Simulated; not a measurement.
# CsHgF3 (Pm-3m): H_F, q = 0, part 2 of 2

How does the lattice of CsHgF3 (Pm-3m) respond to H_F at charge 0, and which states lie at the filling edge? The model is a cell of 40 host atoms with 1 F taken out and 1 H put in.

Plane-wave PAW DFT, PBEsol; relaxation and single points of a defect supercell.

So far: Starting point; Relaxation, PBEsol.

**3. Levels and charges at this geometry**

Level of this step: plane-wave PAW DFT, PBEsol; single point of a neutral defect supercell on the structure relaxed with PBEsol.

Defect states can disperse in a cell of this size, so the energy is taken again at a 2×2×2 shifted mesh, on the relaxed structure. This run also reports how far each state near the gap is spread.

The sampling is now a 2×2×2 shifted mesh.

File q0.point/input.yaml:

```yaml
crystal:
  checkpoint: "../q0.relax.run"
  host: checkpoint
basis:
  ecutwfc: 420
  xc_grid: 2
hamiltonian:
  xc: pbesol
kpoints:
  mp_grid: { grid: [2, 2, 2], shift: [0.5, 0.5, 0.5] }
scf:
  occupations: { method: fermi_dirac, width: 0.01 }
  max_iter: 60
output:
  forces: true
  eigenvalues: true
  charged_corrections:
    epsilon: 3.33
    static_epsilon: 15.26
    defect_position: [0.25, 0.5, 0.25]
  eigenstates: { localisation: true }
  populations: true
  band_densities: [{ bands: [v1, v1] }, { bands: [c1, c1] }]
  write_density: true
  write_potential: true
  volumetric_format: npy
checkpoint:
  read: "../q0.relax.run"
  write: "../q0.point.run"
  compress: false
  write_wavefunctions: false
  write_every: 100000
```

On the command line:

```sh
> dft run input.yaml --threads 4 --pin off --max-ram 6594MiB --backend cpu --events-out ev --progress --plain --runs-dir out
```

Numbers of over 12 decimals in the logs are rounded to 6 here.

The log of the run:

```text
[...]
crystal.checkpoint: the structure is that of <dir>, a `relax` run, at its step 11: its result, under pbesol at a charge of 0 e; 40 atoms read, 0 with a starting moment; crystal.structure_sha256 for this input is
[...]
Crystal: 40 atoms, lattice volume = 764.283 Å³
Basis set: ecut = 420 eV, 14939 PW (Γ), exchange–correlation on 128×128×128 points (8 copies of the dense FFT grid, shifted against one another)
Bands: 237, of which v1, the nominal top of the filled ones, is band 197 counted from 1 (196 counted from 0)
Symmetry: 1 space group operations
[...]
k-points: 4 of 8 (time reversal used)
[...]
Stability of the state it starts from, as read at its close in the unpolarized treatment: not read negative (Ritz values of 1 − χ₀K, real part plus size of imaginary part, from 1.2 to 1.7, by its mixing steps under no symmetry)
[...]
iter 1 solved again at ethr=4.38e-5 eV; its pass at ethr=3.10e-3 eV (dr2=1.72e-1 eV) is discarded
[...]
SCF iter   9: F=-172468.965839 eV  HF=-172468.965839 eV  |F-HF|=2.08e-8  |Δ(HF+E_count)|=   1.00e-8  Δρ=2.57e-6  dr2=5.06e-8  ethr=2.54e-11  ⟨swp⟩=14.0  Hψ=7597  notcnv=0
SCF 1 converged in 9 iterations: F = -172468.965839 eV  dr2 = 5.06e-8
[...]
SCF converged after 9 iterations
Free energy (F): -172468.965839 eV
[...]
Internal energy: -172468.965839 eV  (E = F + TS)
E sigma→0 (E₀):  -172468.965839 eV
Fermi energy:    6.343871 eV
[...]
--- Forces (eV/Å), atoms counted from 1 ---
  atom   1  Cs     0.03273124     0.03896882     0.03307017
  atom   2  Hg     0.00150562     0.25020063     0.00020121
  [... 1 atom left out ...]
  atom   4  F      0.00026702    -0.07634366    -0.19758464
  [... 4 atoms left out ...]
  atom   9  F      0.00037866    -0.07675037     0.19525008
  [... 2 atoms left out ...]
  atom  12  Hg     0.00327353    -0.08491588     0.00242363
  atom  13  F      0.06199213     0.03324951    -0.00055780
  atom  14  F     -0.00056921     0.03318197     0.06236110
  atom  15  H      0.00019557     0.35409640     0.00080112
  [... 3 atoms left out ...]
  atom  19  F     -0.00011848     0.03248347    -0.06293913
  [... 3 atoms left out ...]
  atom  23  F      0.19615392    -0.07555244    -0.00026466
  [... 9 atoms left out ...]
  atom  33  F     -0.06462615     0.03252936    -0.00010901
  [... 7 atoms left out ...]
  max |Σ_I F_I| component: 2.15e-5 eV/Å
--- Band table (eV) ---
[...]
[... further k-points left out ...]
--- Löwdin populations: 40 sites ---
  site symbol       q [e]
     0     Cs      8.1786
     1     Hg     18.6962
  [... 1 atom left out ...]
     3      F      7.6675
  [... 4 atoms left out ...]
     8      F      7.6675
  [... 2 atoms left out ...]
    11     Hg     18.6564
    12      F      7.6698
    13      F      7.6696
    14      H      1.3253
  [... 3 atoms left out ...]
    18      F      7.6696
  [... 3 atoms left out ...]
    22      F      7.6675
  [... 9 atoms left out ...]
    32      F      7.6697
  [... 7 atoms left out ...]
  spilling = 0.004668 (of n_electrons = 394.000000)
--- Band densities, each state counted as filled ---
  window                                       electrons  max residual (eV)  cut levels
  bands: [v1, v1]                               2.000000             1.0e-9           0
  bands: [c1, c1]                               2.000000             3.7e-5           0
```

Run time: 47 s. Hardware: 4 threads of Arm Neoverse V2, shared host; peak memory 3.3 GiB; 3.1 min of CPU time.

Under PBEsol at a 2×2×2 shifted mesh the largest force component on this structure is 0.36 eV/Å, so it isn't at rest in these settings.

States next to the filling edge at the first k-point, on the run's own zero (eigenstates.tsv). The participation number counts the atoms that a state is spread over, of 40; bands count from 0.

```
spin  band  energy (eV)  occupation  participation  largest share on  share
both   191        4.322        2.00           22.6               Hg2   0.08
both   192        5.018        2.00           11.1              Hg12   0.15
both   193        5.221        2.00           13.1              Hg37   0.14
both   194        5.242        2.00           16.7              Hg17   0.10
both   195        5.299        2.00           14.6               Hg2   0.17
both   196        5.353        2.00           12.5               Hg7   0.12
both   197        7.335        0.00           22.5              Hg12   0.12
both   198        7.970        0.00           17.8              Hg12   0.16
both   199        8.573        0.00           17.2              Hg17   0.12
both   200        8.947        0.00           20.3              Hg37   0.12
both   201        9.169        0.00           21.2              Hg27   0.11
```

Under PBEsol at the first k-point of a 2×2×2 shifted mesh, the highest filled state is spread over 12 of 40 atoms, and the lowest empty one, 1.98 eV above it, is spread over 23 of 40 atoms.

Löwdin populations of the atoms near the centre, and their excess over far atoms of the same element, which can also hold differences between inequivalent host sites (the log counts sites from 0):

```csv
atom,distance from the centre (Å),electrons,excess
H15,0.34,1.325,-
Hg12,1.83,18.656,0.077
Hg2,1.99,18.696,0.117
F33,3.06,7.670,-0.009
F19,3.06,7.670,-0.009
F14,3.07,7.670,-0.009
F13,3.07,7.670,-0.009
F23,3.24,7.668,-0.011
```

Smooth density of the highest filled band in the bc plane at fractional x = 0.250, through the centre, with atoms of Hg and F and H within 0.45 Å of it.

Values in Å⁻³, 13 rows by 16 columns, each cell a mean:
```
0.00 0.00 0.00 0.05 0.18 0.01 0.00 0.00 0.00 0.00 0.00 0.00 0.00 0.00 0.00 0.00
0.00 0.00 0.00 0.02 0.03 0.00 0.00 0.00 0.00 0.00 0.00 0.00 0.00 0.00 0.00 0.00
0.01 0.00 0.00 0.09 0.17 0.01 0.00 0.01 0.01 0.00 0.00 0.00 0.00 0.00 0.00 0.01
0.01 0.00 0.00 0.07 0.15 0.01 0.00 0.01 0.01 0.00 0.00 0.01 0.01 0.01 0.00 0.01
0.00 0.00 0.00 0.04 0.06 0.01 0.00 0.00 0.00 0.00 0.00 0.00 0.00 0.00 0.00 0.00
0.00 0.00 0.00 0.04 0.16 0.01 0.00 0.00 0.00 0.00 0.00 0.00 0.00 0.00 0.00 0.00
0.00 0.00 0.00 0.03 0.18 0.01 0.00 0.00 0.00 0.00 0.00 0.00 0.00 0.00 0.00 0.00
0.00 0.00 0.00 0.01 0.02 0.01 0.00 0.00 0.00 0.00 0.00 0.00 0.00 0.00 0.00 0.00
0.00 0.00 0.00 0.00 0.03 0.01 0.00 0.00 0.00 0.00 0.00 0.00 0.00 0.00 0.00 0.00
0.00 0.00 0.00 0.00 0.04 0.01 0.00 0.00 0.00 0.00 0.00 0.00 0.00 0.00 0.00 0.00
0.00 0.00 0.00 0.01 0.04 0.02 0.00 0.00 0.00 0.00 0.00 0.00 0.00 0.00 0.00 0.00
0.00 0.00 0.00 0.00 0.01 0.00 0.00 0.00 0.00 0.00 0.00 0.00 0.00 0.00 0.00 0.00
0.00 0.00 0.00 0.03 0.16 0.02 0.00 0.00 0.00 0.00 0.00 0.00 0.00 0.00 0.00 0.00
```
Columns run along b (9.1 Å), rows up along c (9.1 Å). Atoms in or near the plane, at fractional coordinates: Hg at (0.28, 0.25), F at (0.26, 0.99), F at (0.06, 0.25), Hg at (0.25, 0.75), F at (0.26, 0.51), F at (0.99, 0.75), Hg at (0.70, 0.25), F at (0.73, 0.01), H at (0.46, 0.25), Hg at (0.75, 0.75), F at (0.73, 0.49), F at (0.51, 0.75).

Smooth density of the lowest empty band in the bc plane at fractional x = 0.250, through the centre, with atoms of Hg and F and H within 0.45 Å of it.

Ten steps, logarithmic in the rise over the least value, from '_' (0.00 Å⁻³) to '@' (0.15 Å⁻³), each cell a mean:
```
__________==%%%%--________________..==**==......____
__________--****--______________..::--====--::....__
____....::::::::..______________::--========--::..__
__..::::--==++++--::....________::====----====::____
::::------==**++::..::--====++::--++--++==++++::::++
++==------++##**--..::++##%%@@++--**++%%##++**--++%%
----------==**++::..::==****##==--++==##**++++--==##
....::----==**++--::..::::..::..--==------++++::..::
__....::----====::....__________::--==========::____
______......--==..______________..::--====--::....__
__________==%%%%--________________..==++==::....____
__________--####::________________..++##==..________
__________::**##==..______________--%%@@**__________
__________..----::..________..::....++**--____..____
________..::::----::::......::--======----::::....__
________..::--======----::::--++******++++==--::....
..::--..::----========++++====++====**====++==--::..
::==**::--++++####**++****++====--%%@@%%--++++--::::
..--++::::====****++==++**======--**%%**==++==--::..
__....__..----==--======----==++++++++++++++==--::..
________..::----------::..::--==++**++++====--::..__
__________..::::::::..____..::::--------::........__
__________::++++--..__________..__::##%%++__________
__________::##%%==________________::##%%++__________
```
Columns run along b (9.1 Å), rows up along c (9.1 Å). Atoms in or near the plane, at fractional coordinates: Hg at (0.28, 0.25), F at (0.26, 0.99), F at (0.06, 0.25), Hg at (0.25, 0.75), F at (0.26, 0.51), F at (0.99, 0.75), Hg at (0.70, 0.25), F at (0.73, 0.01), H at (0.46, 0.25), Hg at (0.75, 0.75), F at (0.73, 0.49), F at (0.51, 0.75).

Electrostatic potential energy in the bc plane at fractional x = 0.250, through the centre, with atoms of Hg and F and H within 0.45 Å of it. With pseudopotentials it is smooth inside the atoms' cores, unlike the true potential.

Ten even steps from '_' (-39 eV) to '@' (12 eV), each cell a mean:
```
@@@@@@@@@@++____--@@@@@@@@@@@@@@@@%%::..==@@@@@@@@@@
@@@@@@@@@@%%====##@@@@@@@@@@@@@@@@@@%%%%@@@@@@@@@@@@
@@@@@@@@@@%%%%%%@@@@@@@@@@@@@@@@@@@@%%%%%%@@@@@@@@@@
@@@@@@@@%%++====**%%@@@@@@@@@@@@@@%%++====**%%@@@@@@
--##@@%%++..____::##@@@@++--++%%%%++..____::##@@##--
__--%%%%--________++%%##..__..**%%--________**%%==__
..==@@%%==______..**@@%%::..::##%%==______..**%%++..
##@@@@@@##--....==%%@@@@%%**%%@@@@**--..::==%%@@@@##
@@@@@@@@%%######%%@@@@@@@@@@@@@@@@%%######%%@@@@@@@@
@@@@@@@@@@@@####@@@@@@@@@@@@@@@@@@@@@@@@@@@@@@@@@@@@
@@@@@@@@@@**....++@@@@@@@@@@@@@@@@@@**==##@@@@@@@@@@
@@@@@@@@@@==____--@@@@@@@@@@@@@@@@**..__::%%@@@@@@@@
@@@@@@@@@@##::::**@@@@@@@@@@@@@@@@##..__::%%@@@@@@@@
@@@@@@@@@@@@%%%%@@@@@@@@@@@@@@@@@@@@**++##@@@@@@@@@@
@@@@@@@@@@@@%%%%%%@@@@@@@@@@@@@@@@%%%%%%@@@@@@@@@@@@
@@@@@@@@@@##++==++##%%@@@@@@@@%%##++==++##@@@@@@@@@@
**--==%%%%==______--##%%##%%@@##==______--%%@@@@@@@@
::____++##::______..**==..##%%##..______..##@@@@@@@@
--....**##::______::****==##%%##::______::##@@@@@@@@
%%**##@@%%**::..::++%%@@@@@@@@%%++::..::++%%@@@@@@@@
@@@@@@@@@@%%######%%@@@@@@@@@@@@%%##**##%%@@@@@@@@@@
@@@@@@@@@@@@@@@@@@@@@@@@@@@@@@@@@@@@%%##@@@@@@@@@@@@
@@@@@@@@@@@@**++%%@@@@@@@@@@@@@@@@%%--..==@@@@@@@@@@
@@@@@@@@@@++..__==@@@@@@@@@@@@@@@@**____::%%@@@@@@@@
```
Columns run along b (9.1 Å; values clipped at the 3rd and 97th percentile), rows up along c (9.1 Å). Atoms in or near the plane, at fractional coordinates: Hg at (0.28, 0.25), F at (0.26, 0.99), F at (0.06, 0.25), Hg at (0.25, 0.75), F at (0.26, 0.51), F at (0.99, 0.75), Hg at (0.70, 0.25), F at (0.73, 0.01), H at (0.46, 0.25), Hg at (0.75, 0.75), F at (0.73, 0.49), F at (0.51, 0.75).

From the caveats of place-levels on the PBEsol run of this state at a 2×2×2 shifted mesh, each cut to its opening words:

- charge 0: its alignment with the host at atomic sites is doubtful: the mean over the far sites moves by +0.0620 eV from their farther parts to their nearer, more than [...]
- charge 0: its displacements don't fall off away from the defect: farther atoms stand 0.062 Å off the host's places

**4. Summary of results**

```json
{
 "charge": "0",
 "total moment": "none, the run has no spin polarisation",
 "energy gained in the first finished relaxation of this state as set up": "1.13 eV, from the randomly displaced start",
 "largest displacement from the ideal sites": "0.51 Å",
 "neighbours of H15": "Hg 1.65, Hg 2.17, F 3.03, F 3.03, F 3.03, F 3.03 Å",
 "move of H15 off its site": "0.34 Å",
 "highest filled state at the first k-point": "spread over 12 of 40 atoms",
 "lowest empty state at the first k-point": "1.98 eV above it, spread over 23 of 40 atoms"
}
```

**Reading.** At charge 0 the cell relaxes by 1.13 eV from its start (a figure that depends in part on that start) in its first finished relaxation; after the last one (PBEsol) atoms stand up to 0.51 Å from the ideal sites; at the first k-point the highest filled state is spread over 12 of 40 atoms and the lowest empty one lies 1.98 eV above it. place-levels (PBEsol) holds charge 0 at 0 μB, and puts (+1/0) at 0.00 eV (with band filling) and (0/−1) at 0.61 eV (with band filling) above the valence top, with a gap of 0.53 eV. The energy fell by 1.135 eV from the randomly displaced start; against the sites as typed, F5 ends farthest off, by 0.51 Å, once the mean shift is taken out. What this leaves open: PBEsol makes the gap too small and tends to spread out bound carriers; spin–orbit coupling, which can matter with heavy atoms, is left out; force components of up to 0.36 eV/Å remain in a run at the final settings.

[Logs are printed without paths, hosts, clocks, repeated set-up lines and the standing remarks that a program may print on its own settings, such as how far it seeks lower states.]

[Hosts, paths, dates, database ids (printed as entryN), source tags and the programs' standing remarks are cut or masked in the printed files.]

[A defect's name tells the site on which it was built; relaxed atoms can leave that site.]

[For some hosts the program warned that the k-mesh of the response run may be too coarse for force constants and the static dielectric constant; such warnings are not shown here.]
